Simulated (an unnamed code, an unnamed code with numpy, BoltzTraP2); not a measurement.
# SrAlGeH: electron mobility, acoustic against temperature, fitted and tested on a withheld row

System: SrAlGeH, 1 Sr, 1 Al, 1 Ge and 1 H in the cell, space group P3m1. Cell as run: a = 4.190, b = 4.190, c = 4.757 Å, angles 90.0, 90.0, 120.0°, 4 atoms. From the study “What limits the mobility in SrAlGeH”.

Method: DFT LDA, scalar-relativistic, plane waves, PAW (unnamed code). Settings shared by all rows: cutoff 420 eV. The relaxation-time mobilities include in-scattering, computed again from the inputs after a first pass without it. The continuum model cannot tell whether a carrier traps itself on a few atoms, as holes do in many halides and oxides. Two models stand side by side: the polaron model dresses the carrier and counts polar modes alone, while the relaxation-time model keeps the bare mass and adds acoustic and impurity scattering, so their mobilities need not agree. Hellwarth's formula also reads low where kT is well under the phonon energy, by about 3kT/2ħω. These are closed-form models on parabolic, isotropic bands, good for trends.

Models at n = N_ionised = 1e16 cm^-3; no intervalley or optical deformation scattering.

Computed values, one withheld:

| temperature (K) | electron mobility, acoustic (cm²/Vs) |
| --- | --- |
| 100 | 74300 |
| 150 | 40500 |
| 200 | 26300 |
| 300 | ? |
| 400 | 9290 |
| 500 | 6650 |
| 700 | 4010 |

Choose a law, fit it, and give the withheld electron mobility, acoustic (temperature = 300 K).

**Law.** Phonon-limited mobilities often follow a power of the temperature over a limited range, a straight line of ln μ against ln T. Only rows from 200 K up are used. In symbols, ln μ = c0 + c1 ln T, with electron mobility, acoustic in cm²/Vs.

**Fit.** Least squares on 4 rows: the means are 6.01388 for ln T and 9.10323 for ln μ; the sums about the means are Sxx = 0.841449 and Sxy = -1.26311. So c1 = Sxy/Sxx = -1.5011 and c0 = 9.10323 − c1 × 6.01388 = 18.131.

| temperature (K) | ln T | ln μ | computed | fit | computed − fit |
| --- | --- | --- | --- | --- | --- |
| 200 | 5.2983 | 10.1773 | 26300 | 26310.5 | -10.5 |
| 400 | 5.9915 | 9.1367 | 9290 | 9294.3 | -4.3 |
| 500 | 6.2146 | 8.8024 | 6650 | 6649.3 | 0.7 |
| 700 | 6.5511 | 8.2965 | 4010 | 4012.4 | -2.4 |

The exponent is c1 = -1.5, so μ goes as T^-1.5 over this range. This recovers the T^(−3/2) law that the deformation-potential formula has built in.

**Prediction.** At temperature = 300 K, ln T = 5.7038, the fit gives ln μ = 9.5690, so the law predicts 14314.5 cm²/Vs. The computed value is 14300 cm²/Vs, 14.5 below the prediction (0.1 % of it). The row lies between fitted rows, so this is an interpolation.

Measured cost of this study's runs, whether or not they are used above (LDA, SrAlGeH, 4 atoms), all on 2 threads of Intel Xeon Platinum 8488C (Sapphire Rapids), shared host:

| program | run | k-mesh | cutoff | dense mesh | runs | wall time |
| --- | --- | --- | --- | --- | --- | --- |
| unnamed code | SCF | 6×6×4 | 420 eV | – | 1 | 2.3 s |
| unnamed code | cell relaxation | 9×9×6 | 420 eV | – | 1 | 29 s |
| unnamed code | cell relaxation | 12×12×8 | 420 eV | – | 2 | 13 to 25 s each |
| unnamed code | SCF | 12×12×8 | 420 eV | – | 1 | 9.3 s |
| unnamed code | SCF, dense-mesh levels and bands, from a saved state | 12×12×8 | 420 eV | 18×18×12 | 1 | 22 s |
| unnamed code | SCF and states at listed k-points, from a saved state | 12×12×8 | 420 eV | – | 3 | 6.7 to 14 s each |
| BoltzTraP2 | BoltzTraP2 interpolation and integration | – | – | 18×18×12 | 1 | 5.7 s |
| unnamed code | relaxation of atoms and states at listed k-points | 9×9×6 | 420 eV | – | 6 | 14 to 36 s each |
| unnamed code | DFPT phonons | 12×12×8 | 420 eV | – | 1 | 3.6 min |

[Hosts, paths, dates, database ids (printed as entryN), source tags and the programs' standing remarks are cut or masked in the printed files.]
